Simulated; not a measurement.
**W_Si in SiC (P6_3mc), charge −1**

How does the lattice of SiC (P6_3mc) respond to W_Si at charge −1, and which states lie at the filling edge? The model is a cell of 108 host atoms with 1 Si taken out and 1 W put in.

Main program and level: unnamed code; plane-wave PAW DFT, r2SCAN; relaxation and single points of a defect supercell at fixed charge in a uniform background.

## Step 1: The structure

The cell holds 108 atoms: 53 Si, 54 C and 1 W. Cell: a = 9.236 Å, b = 9.236 Å, c = 15.108 Å, α = 90.0°, β = 90.0°, γ = 120.0°. It derives from SiC (space group P6_3mc). Nearest the centre at fractional (0.667, 0.667, 0.500): W101 at 0.00 Å, C71 at 1.89 Å, C107 at 1.89 Å, C59 at 1.89 Å, C104 at 1.89 Å, Si77 at 3.08 Å, Si53 at 3.08 Å, Si5 at 3.08 Å. The cell carries charge −1.

Screening for the image-charge correction: ε∞ = (7.09, 7.09, 7.35), ε0 = (10.43, 10.43, 10.95), computed on the host (DFPT, PBEsol, on the r2SCAN cell), and a cell off the functional's own equilibrium shifts the ionic part.

The cell's shortest repeat is 9.2 Å.

Spin is on, and the cell's moment is fixed at 1 μB.

## Step 2: Relaxation, r2SCAN

Random displacements of about 0.05 Å break the site symmetry at the start, so that the relaxation can reach a distorted minimum if there is one. Forces are taken at one point at (¼, ¼, ¼). The cell holds 1 electron more than the neutral one, with a uniform background that keeps it neutral on the whole. The electron count is odd, so at least one spin is unpaired; this run locks the moment at 1 μB.

The input, qm1_M1.relax/input.yaml:

```yaml
crystal:
  lattice:
    - [3.07866498, 0.0, 0.0]
    - [-1.53933249, 2.66620208, 0.0]
    - [0.0, 0.0, 15.1078644]
  atoms:
    - { symbol: Si, position: [0.33333333, 0.66666667, 0.8329854] }
    - { symbol: Si, position: [0.66666667, 0.33333333, 0.3329854] }
    - { symbol: Si, position: [0.66666667, 0.33333333, 0.66650102] }
    - { symbol: Si, position: [0.33333333, 0.66666667, 0.16650102] }
    - { symbol: Si, position: [0.0, 0.0, 0.49972248] }
    - { symbol: Si, position: [0.0, 0.0, 0.99972248] }
    - { symbol: C, position: [0.0, 0.0, 0.87436694] }
    - { symbol: C, position: [0.0, 0.0, 0.37436694] }
    - { symbol: C, position: [0.33333333, 0.66666667, 0.70799668] }
    - { symbol: C, position: [0.66666667, 0.33333333, 0.20799668] }
    - { symbol: C, position: [0.66666667, 0.33333333, 0.54152848] }
    - { symbol: C, position: [0.33333333, 0.66666667, 0.04152848] }
  supercell: [3, 3, 1]
  defects: [{ substitution: { at: 100, symbol: W } }]
total_charge: -1
basis:
  ecutwfc: 500
  xc_grid: 2
hamiltonian:
  xc: r2scan
  pseudopotentials: { kind: paw, paw: { folder: soft_1 } }
kpoints:
  mp_grid: { grid: [1, 1, 1], shift: [0.25, 0.25, 0.25] }
magnetization:
  spin_polarized: true
  initial_magnetization: 1
  spin_locking: { lock_magnetization: hard }
scf:
  occupations: { method: fixed }
  max_iter: 60
output:
  forces: true
  charged_corrections:
    epsilon: [7.09, 7.09, 7.35]
    static_epsilon: [10.43, 10.43, 10.95]
relax:
  f_tol: 0.02
  max_steps: 80
  random_displacement: { amplitude: 0.05, seed: 4449 }
checkpoint:
  write: "../qm1_M1.relax.run"
  compress: false
  write_wavefunctions: true
  write_every: 100000
```

Run with:

```sh
dft run input.yaml --threads 4 --pin off --max-ram 15073MiB --backend cpu --events-out ev --progress --plain --runs-dir out
```

Numbers of over 12 decimals in the logs are rounded to 6 here.

Output:

```text
[... repeated set-up lines and file paths are left out, and long positions are rounded to six places ...]
Warning: This run holds its total moment fixed (magnetization.spin_locking.lock_magnetization: hard) and mixes its density by anderson or broyden (scf.mixing.algorithm, typed or taken by auto). [...]
Engine: dft, aarch64-unknown-linux-gnu
Pseudopotentials: kind: paw
Pseudopotential: Si, paw, valence charge 4, recommended cutoff 500 eV (meta_gga), soft_1/Si.paw
Pseudopotential: C, paw, valence charge 4, recommended cutoff 500 eV (meta_gga), soft_1/C.paw
Pseudopotential: W, paw, valence charge 14, recommended cutoff 500 eV (meta_gga), soft_1/W.paw
Functional definition: r2SCAN
  parameter k0 = 0.174
  parameter k1 = 0.065
  parameter a1 = 4.9479
  exchange = r2scan_x(k0 = k0, k1 = k1, a1 = a1)
  correlation = r2scan_c
Crystal: 108 atoms, lattice volume = 1116.095 Å³
Basis set: ecut = 500 eV, 28399 PW (Γ), exchange–correlation on 144×144×240 points (8 copies of the dense FFT grid, shifted against one another)
Bands: 330, of which v1, the nominal top of the filled ones, is band 222 counted from 1 (221 counted from 0)
Symmetry: 1 space group operations
k-points: 1
Non-local potential: Si, projectors of the file, l = 0: 2, l = 1: 2, l = 2: 1
Non-local potential: C, projectors of the file, l = 0: 2, l = 1: 2, l = 2: 1
Non-local potential: W, projectors of the file, l = 0: 3, l = 1: 2, l = 2: 2, l = 3: 1
PAW form: soft (Blöchl's): semilocal exchange-correlation on the pseudo side does not see the compensation charge
PAW frozen core: Si, regenerated for the run's functional (the file was generated under x = pbe(κ = 0.804, μ = 0.219515), c = pbe(β = 0.066725))
PAW frozen core: C, regenerated for the run's functional (the file was generated under x = pbe(κ = 0.804, μ = 0.219515), c = pbe(β = 0.066725))
PAW frozen core: W, regenerated for the run's functional (the file was generated under x = pbe(κ = 0.804, μ = 0.219515), c = pbe(β = 0.066725))
PAW one-centre angular grid: Si, 302 points (default); XC on 160 Gauss nodes
PAW one-centre angular grid: C, 302 points (default); XC on 219 of its mesh's 2255 points in the sphere
PAW one-centre angular grid: W, 590 points (default); XC on 160 Gauss nodes
Initial density: superposition of atomic densities (chi_scale 0.1, normalization cell)
Starting moments: Σ|m| = 1 μB on 108 of 108 sites
Initial wavefunctions: pseudopotential atomic-orbital guess
Functional: x = r2scan, c = r2scan; τ floored in thin density (d = 2e-4 eV/Å³)
SCF iter   1: F=—  HF=-57945.244134 eV  |F-HF|=—  |Δ(HF+E_count)|=         —  Δρ=7.21e-2 (↑7.15e-2 ↓7.21e-2)  dr2=2.84e2  dr2_τ=7.57e0  dr2_m=6.04e-2  M=1.000 μB ∫|m|=1.002 μB  β_m=1.20  ethr=3.10e-3  ⟨swp⟩=5.0  Hψ=2248  notcnv=0  defer=210
preconditioner: auto → Resta (q_TF=auto, 2.339 Å⁻¹)  ε∞=3.9  [insulator: Δε(μ)=0.046 eV  Ē_g=13.647 eV  n_scr=244 (ndim 8)  ℏωp=23.2 eV  f_vac=0.000  ε∞_Penn≈3.9]
spin=Collinear: Resta preconditioning applied to the charge; magnetization (m = ρ↑ − ρ↓) channel mixes plain (no charge-response kernel on spin).
SCF iter   2: F=—  HF=-57889.527311 eV  |F-HF|=—  |Δ(HF+E_count)|=    5.57e1  Δρ=4.18e-2 (↑4.18e-2 ↓4.18e-2)  dr2=9.30e1  dr2_τ=4.10e-1  dr2_m=4.27e-2  M=1.000 μB ∫|m|=1.520 μB  β_m=1.20  ethr=3.10e-3  ⟨swp⟩=3.0  Hψ=1125  notcnv=0  defer=212  κ⁻¹=1.0e0(r=1)
SCF iter   3: F=—  HF=-57872.353390 eV  |F-HF|=—  |Δ(HF+E_count)|=    1.72e1  Δρ=1.58e-2 (↑1.58e-2 ↓1.58e-2)  dr2=7.88e0  dr2_τ=4.12e-2  dr2_m=7.63e-3  M=1.000 μB ∫|m|=2.593 μB  β_m=1.20  ethr=3.10e-3  ⟨swp⟩=3.0  Hψ=1129  notcnv=0  defer=209  κ⁻¹=6.7e-2(r=2)
SCF iter   4: F=—  HF=-57873.117095 eV  |F-HF|=—  |Δ(HF+E_count)|=   7.64e-1  Δρ=1.05e-2 (↑1.04e-2 ↓1.05e-2)  dr2=2.77e0  dr2_τ=1.57e-2  dr2_m=1.49e-3  M=1.000 μB ∫|m|=2.700 μB  β_m=1.20  ethr=1.78e-3  ⟨swp⟩=3.0  Hψ=991  notcnv=0  defer=213  κ⁻¹=3.8e-3(r=3)
SCF iter   5: F=—  HF=-57873.591097 eV  |F-HF|=—  |Δ(HF+E_count)|=   4.74e-1  Δρ=1.61e-3 (↑1.50e-3 ↓1.61e-3)  dr2=9.21e-2  dr2_τ=1.45e-3  dr2_m=2.70e-3  M=1.000 μB ∫|m|=2.584 μB  β_m=1.20  ethr=6.24e-4  ⟨swp⟩=3.5  Hψ=901  notcnv=0  defer=213  κ⁻¹=3.1e-4(r=4)
SCF iter   6: F=—  HF=-57873.604051 eV  |F-HF|=—  |Δ(HF+E_count)|=   1.30e-2  Δρ=7.75e-4 (↑7.70e-4 ↓7.75e-4)  dr2=2.43e-2  dr2_τ=3.61e-4  dr2_m=2.58e-4  M=1.000 μB ∫|m|=2.628 μB  β_m=1.20  ethr=2.08e-5  ⟨swp⟩=3.0  Hψ=904  notcnv=0  defer=213  κ⁻¹=2.6e-4(r=5)
SCF iter   7: F=—  HF=-57873.607213 eV  |F-HF|=—  |Δ(HF+E_count)|=   3.16e-3  Δρ=5.06e-4 (↑4.81e-4 ↓5.06e-4)  dr2=7.41e-3  dr2_τ=5.09e-5  dr2_m=7.74e-5  M=1.000 μB ∫|m|=2.646 μB  β_m=1.20  ethr=5.48e-6  ⟨swp⟩=2.5  Hψ=1013  notcnv=0  defer=213  κ⁻¹=2.4e-5(r=6)
SCF iter   8: F=—  HF=-57873.608329 eV  |F-HF|=—  |Δ(HF+E_count)|=   1.12e-3  Δρ=2.79e-4 (↑2.78e-4 ↓2.79e-4)  dr2=1.95e-3  dr2_τ=1.88e-5  dr2_m=8.07e-6  M=1.000 μB ∫|m|=2.638 μB  β_m=1.20  ethr=1.67e-6  ⟨swp⟩=2.5  Hψ=1000  notcnv=0  defer=213  κ⁻¹=3.8e-6(r=7)
SCF iter   9: F=—  HF=-57873.609003 eV  |F-HF|=—  |Δ(HF+E_count)|=   6.74e-4  Δρ=1.22e-4 (↑1.20e-4 ↓1.22e-4)  dr2=3.84e-4  dr2_τ=2.64e-6  dr2_m=2.10e-6  M=1.000 μB ∫|m|=2.639 μB  β_m=1.20  ethr=4.41e-7  ⟨swp⟩=3.0  Hψ=894  notcnv=0  defer=213  κ⁻¹=1.8e-6(r=8)
SCF iter  10: F=—  HF=-57873.609213 eV  |F-HF|=—  |Δ(HF+E_count)|=   2.10e-4  Δρ=2.80e-5 (↑2.80e-5 ↓2.75e-5)  dr2=3.46e-5  dr2_τ=3.87e-7  dr2_m=9.04e-7  M=1.000 μB ∫|m|=2.637 μB  β_m=1.20  ethr=8.66e-8  ⟨swp⟩=2.5  Hψ=892  notcnv=0  defer=213  κ⁻¹=5.0e-7(r=8)
SCF iter  11: F=-57873.609214 eV  HF=-57873.609217 eV  |F-HF|=3.67e-6  |Δ(HF+E_count)|=   4.82e-6  Δρ=1.41e-5 (↑1.41e-5 ↓1.41e-5)  dr2=6.18e-6  dr2_τ=3.94e-8  dr2_m=9.90e-8  M=1.000 μB ∫|m|=2.638 μB  ethr=2.26e-9  ⟨swp⟩=4.0  Hψ=1805  notcnv=0
SCF 1 converged in 11 iterations: F = -57873.609214 eV  dr2 = 6.18e-6
  greatest PAW one-centre occupation: 1.000 electrons in one spin orbital (limit 2), on the W atom at site 100 (counted from 0), in its partial waves of l = 0
relax step   1: F+E_penalty+E_count = -57873.60921370 eV  Δ(F+E_penalty+E_count) = +0.000e0 eV  max|allowed force component| = 5.104e0 eV/Å  Δτ_max = 0.0000 Å  (11 SCF iters, dr2 threshold 1.00e-5 eV, accepted)
[... the SCF cycles and remarks between the steps are left out from here to the last step ...]
relax step   2: F+E_penalty+E_count = -57877.31395417 eV  Δ(F+E_penalty+E_count) = -3.705e0 eV  max|allowed force component| = 1.722e0 eV/Å  Δτ_max = 0.1372 Å  (9 SCF iters, dr2 threshold 1.00e-4 eV, accepted)
[...]
SCF iter   1: F=—  HF=-57878.293289 eV  |F-HF|=—  |Δ(HF+E_count)|=         —  Δρ=6.27e-5 (↑6.27e-5 ↓5.39e-5)  dr2=8.99e-5  dr2_τ=1.07e-4  dr2_m=1.28e-5  M=1.000 μB ∫|m|=2.629 μB  β_m=1.20  ethr=2.81e-7  ⟨swp⟩=5.0  Hψ=1259  notcnv=0  defer=213
SCF iter   2: F=—  HF=-57878.292987 eV  |F-HF|=—  |Δ(HF+E_count)|=   3.03e-4  Δρ=3.50e-5 (↑3.50e-5 ↓3.44e-5)  dr2=4.45e-5  dr2_τ=2.63e-7  dr2_m=1.51e-7  M=1.000 μB ∫|m|=2.628 μB  β_m=1.20  ethr=2.03e-8  ⟨swp⟩=2.0  Hψ=1119  notcnv=0  defer=212  κ⁻¹=1.0e0(r=1)
SCF iter   3: F=—  HF=-57878.292982 eV  |F-HF|=—  |Δ(HF+E_count)|=   4.89e-6  Δρ=2.17e-5 (↑2.17e-5 ↓2.16e-5)  dr2=1.64e-5  dr2_τ=1.12e-7  dr2_m=7.55e-9  M=1.000 μB ∫|m|=2.628 μB  β_m=1.20  ethr=1.01e-8  ⟨swp⟩=2.0  Hψ=894  notcnv=0  defer=212  κ⁻¹=6.1e-2(r=2)
SCF iter   4: F=—  HF=-57878.292980 eV  |F-HF|=—  |Δ(HF+E_count)|=   1.66e-6  Δρ=6.81e-6 (↑6.38e-6 ↓6.81e-6)  dr2=1.49e-6  dr2_τ=1.61e-8  dr2_m=1.40e-8  M=1.000 μB ∫|m|=2.628 μB  β_m=1.20  ethr=3.69e-9  ⟨swp⟩=2.0  Hψ=897  notcnv=0  defer=212  κ⁻¹=4.5e-3(r=3)
SCF iter   5: F=—  HF=-57878.292981 eV  |F-HF|=—  |Δ(HF+E_count)|=   3.05e-7  Δρ=2.87e-6 (↑2.87e-6 ↓2.86e-6)  dr2=2.36e-7  dr2_τ=1.96e-9  dr2_m=1.27e-9  M=1.000 μB ∫|m|=2.628 μB  β_m=1.20  ethr=3.36e-10  ⟨swp⟩=2.0  Hψ=897  notcnv=0  defer=212  κ⁻¹=7.5e-4(r=4)
SCF iter   6: F=-57878.292981 eV  HF=-57878.292981 eV  |F-HF|=1.69e-8  |Δ(HF+E_count)|=   6.36e-8  Δρ=1.51e-6 (↑1.51e-6 ↓1.50e-6)  dr2=6.17e-8  dr2_τ=5.42e-10  dr2_m=4.40e-10  M=1.000 μB ∫|m|=2.628 μB  ethr=2.26e-11  ⟨swp⟩=4.0  Hψ=1557  notcnv=0
SCF 7 converged in 6 iterations: F = -57878.292981 eV  dr2 = 6.17e-8
relax step   7: F+E_penalty+E_count = -57878.29298063 eV  Δ(F+E_penalty+E_count) = -1.078e-4 eV  max|allowed force component| = 4.623e-3 eV/Å  Δτ_max = 0.0021 Å  (6 SCF iters, accepted)
NSCF: frozen V_eff on 1 k-points
the band table was solved once a step of the walk had ended and its energy, with any forces and stress, was formed, with the checks that follow a solve (3418 applications of the Hamiltonian). They found nothing against the state; [...]
iter 1 solved again at ethr=1.39e-11 eV; its pass at ethr=3.10e-3 eV (dr2=6.17e-8 eV) is discarded
SCF iter   1: F=—  HF=-57878.292981 eV  |F-HF|=—  |Δ(HF+E_count)|=         —  Δρ=1.51e-6 (↑1.51e-6 ↓1.50e-6)  dr2=6.17e-8  dr2_τ=5.42e-10  dr2_m=4.40e-10  M=1.000 μB ∫|m|=2.628 μB  β_m=1.20  ethr=1.39e-11  ⟨swp⟩=1.0  Hψ=1834  notcnv=0
SCF iter   2: F=-57878.292981 eV  HF=-57878.292981 eV  |F-HF|=1.29e-8  |Δ(HF+E_count)|=   1.09e-8  Δρ=1.12e-6 (↑1.12e-6 ↓1.11e-6)  dr2=3.38e-8  dr2_τ=2.50e-10  dr2_m=2.65e-11  M=1.000 μB ∫|m|=2.628 μB  ethr=1.39e-11  ⟨swp⟩=3.0  Hψ=1114  notcnv=0
SCF 8 converged in 2 iterations: F = -57878.292981 eV  dr2 = 3.38e-8
NSCF: frozen V_eff on 1 k-points
the band table was solved once a step of the walk had ended and its energy, with any forces and stress, was formed, with the checks that follow a solve (2121 applications of the Hamiltonian). They found nothing against the state; [...]
SCF converged after 2 iterations
Stability not checked: this state was not tested for a lower state beside it, because the mixer in use, unlike msr1, does not test its closes by its own steps (another_mixer; see scf.mixing.algorithm and scf.lower_state_search)
Magnetization: 1.0000 μB (222.0000 up, 221.0000 down)
Absolute magnetization: 2.6438 μB (∫|ρ↑−ρ↓|, with the PAW one-centre terms)
Spin contamination: 0.9991 ħ² per cell (⟨S²⟩ above its minimum at these occupations)
Per-site moments (μB) at R_I (Å): [(-0.00087752, 0.776534), (-0.000754559, 0.775469), (-0.00161756, 0.775889), [... 105 left out ...]
Free energy (F): -57878.292981 eV
Harris-Foulkes:  -57878.292981 eV  (|F-HF|=1.29e-8)
Internal energy: -57878.292981 eV  (E = F + TS)
E sigma→0 (E₀):  -57878.292981 eV
Fermi energy:    12.072522 (↑ 11.312476, ↓ 12.072522) eV
--- Per-component energies (eV) ---
  E_band       = 1182.914530
  E_kinetic    = 7624.210843
  E_local      = -6598.605739  (includes V_loc(G=0)·N_el)
  E_nonlocal   = 2340.394211
  E_hartree    = 2384.484420
  E_xc         = -5689.774176
  E_vxc        = -6584.489899  (∫ρ·V_xc dr)
  E_paw        = -41566.493935  (= ΣΔE_a)
  E_vpaw       = -676.100914  (= ΣTr[D̂ρ^β])
  E_aug_tail   = 0.000856  (compensation charges beyond the density's cutoff)
  E_vtau       = 308.535726  (kinetic-family band-sum trace: ∫τ·v_τ [+ j·A + Jᵃ·Aᵃ] dr)
  E_ewald      = -16366.532562
  E_core_change = -5.976898  (= ΣΔE_core)
  E_smearing   = -0.000000  (= −TS)
  E_closure    = 0.000000  (closes the sum)
  E_deformation_potential = -18.288349  (in the stress; not in F)
  Σ components = -57878.292981   (vs F -57878.292981, Δ=0.00e0)
--- Forces (eV/Å), atoms counted from 1 ---
  atom   1  Si     0.00063644     0.00004351    -0.00026607
  atom   2  Si    -0.00053548    -0.00029179     0.00030367
  [... 2 atoms left out ...]
  atom   5  Si     0.00038161    -0.00101302    -0.00062621
  [... 47 atoms left out ...]
  atom  53  Si     0.00042545    -0.00123266    -0.00039082
  [... 5 atoms left out ...]
  atom  59  C     -0.00095969    -0.00383252    -0.00251274
  [... 5 atoms left out ...]
  atom  65  Si    -0.00080191    -0.00093393    -0.00031073
  [... 5 atoms left out ...]
  atom  71  C     -0.00136182     0.00466278    -0.00287601
  [... 5 atoms left out ...]
  atom  77  Si     0.00097016    -0.00022239     0.00160743
  [... 11 atoms left out ...]
  atom  89  Si     0.00287560     0.00067028     0.00000699
  [... 11 atoms left out ...]
  atom 101  W     -0.00056503    -0.00263782     0.00246939
  [... 2 atoms left out ...]
  atom 104  C      0.00287897     0.00352379    -0.00135638
  [... 2 atoms left out ...]
  atom 107  C     -0.00121747    -0.00035127    -0.00412941
  [... 1 atom left out ...]
  max |Σ_I F_I| component: 5.38e-2 eV/Å
--- Charged-cell corrections in eV (Makov–Payne, q = -1.000 e, ε = [10.430, 10.430, 10.950]) ---
  F (periodic)     = -57878.292981  (uncorrected; the corrections below are reported, never added to it)
  E_corr1          = +0.166523  (monopole, q²α_M/2ε̄L, of the cell on which ε is isotropic)
  F Makov-Payne    = -57878.126458  (F + E_corr1; no measured alignment; for a localised charge, not one spread in a band: unchecked)
  no potential alignment in this run, which stands beside a crystal: run the host's input off dft write-host-input, and read the two finished runs by dft place-levels (neither reads a slab, a wire or a sheet, whose cell leaves a vacuum)
--- Band table (eV) ---
  k-point 0 ↑: bands = ["-64.6630", "-28.6745", "-28.5834", "-28.5271", [... 322 left out ...] "18.2831", "18.3188", "18.3431", "18.3707"]
  k-point 0 ↓: bands = ["-64.0089", "-27.6951", "-27.6554", "-27.5875", [... 322 left out ...] "18.2788", "18.3227", "18.3425", "18.3700"]
--- Relaxed structure (7 steps of the walk, 7 accepted, 0 SCFs on fresh bases) ---
  F+E_penalty+E_count = -57878.29298063 eV   max|allowed force component| = 4.623e-3 eV/Å
  atoms:
    - { symbol: Si, position: [0.111756, 0.221825, 0.832431] }
    - { symbol: Si, position: [0.222127, 0.112464, 0.332534] }
    [... 2 atoms left out ...]
    - { symbol: Si, position: [0.003147, 0.002795, 0.500084] }
    [... 47 atoms left out ...]
    - { symbol: Si, position: [0.331504, 0.330920, 0.499962] }
    [... 5 atoms left out ...]
    - { symbol: C, position: [0.547344, 0.429448, 0.544609] }
    [... 5 atoms left out ...]
    - { symbol: Si, position: [0.331066, 0.668690, 0.499798] }
    [... 5 atoms left out ...]
    - { symbol: C, position: [0.547575, 0.787175, 0.545363] }
    [... 5 atoms left out ...]
    - { symbol: Si, position: [0.665766, 0.003338, 0.499857] }
    [... 11 atoms left out ...]
    - { symbol: Si, position: [0.665468, 0.332753, 0.499285] }
    [... 11 atoms left out ...]
    - { symbol: W, position: [0.665272, 0.668064, 0.498914] }
    [... 2 atoms left out ...]
    - { symbol: C, position: [0.666369, 0.668210, 0.363232] }
    [... 2 atoms left out ...]
    - { symbol: C, position: [0.903957, 0.786697, 0.544687] }
    [... 1 atom left out ...]
```

Wall time 8.7 min (4 threads of Arm Neoverse V1, shared host); peak memory 5.4 GiB; 34 min of CPU time.

The steps of the relaxation:

| step | energy less that of the first step (eV) | largest force component (eV/Å) |
| --- | --- | --- |
| 1 | 0.0000 | 5.1040 |
| 2 | -3.7047 | 1.7218 |
| 3 | -4.6690 | 0.3518 |
| 4 | -4.6703 | 0.5589 |
| 5 | -4.6837 | 0.0208 |
| 6 | -4.6837 | 0.0241 |
| 7 | -4.6838 | 0.0046 |

The atoms that moved most (Å, from the sites as typed, ahead of the random displacement, the mean shift of all atoms taken out):

| atom | dx | dy | dz | length |
| --- | --- | --- | --- | --- |
| C104 | -0.009 | 0.008 | -0.164 | 0.165 |
| C71 | -0.117 | 0.071 | 0.062 | 0.150 |
| C59 | -0.006 | -0.124 | 0.050 | 0.134 |
| C107 | 0.098 | 0.067 | 0.052 | 0.130 |
| Si62 | -0.014 | 0.011 | -0.030 | 0.035 |
| Si50 | -0.006 | -0.002 | -0.033 | 0.034 |
| Si98 | 0.001 | 0.011 | -0.032 | 0.034 |
| Si77 | -0.023 | 0.022 | 0.006 | 0.033 |

The largest force component ends at 0.0046 eV/Å, within the tolerance of 0.02 eV/Å. The energy fell by 4.68 eV, counted from the randomly displaced start.

Neighbours of W101 at the end:

| atom | distance (Å) |
| --- | --- |
| C71 | 2.020 |
| C59 | 2.030 |
| C107 | 2.031 |
| C104 | 2.050 |
| Si65 | 3.090 |
| Si77 | 3.094 |
| Si89 | 3.098 |
| Si53 | 3.098 |
| Si62 | 3.099 |
| Si29 | 3.101 |
| Si5 | 3.106 |
| Si50 | 3.108 |
| Si63 | 3.109 |
| Si98 | 3.113 |
| Si51 | 3.114 |
| Si99 | 3.117 |

(Part 1 of 2 ends here.)

[Logs are printed without paths, hosts, clocks, repeated set-up lines and the standing remarks that a program may print on its own settings, such as how far it seeks lower states.]

[Hosts, paths, dates, database ids (printed as entryN), source tags and the programs' standing remarks are cut or masked in the printed files.]

[A defect's name tells the site on which it was built; relaxed atoms can leave that site.]

[For some hosts the program warned that the k-mesh of the response run may be too coarse for force constants and the static dielectric constant; such warnings are not shown here.]
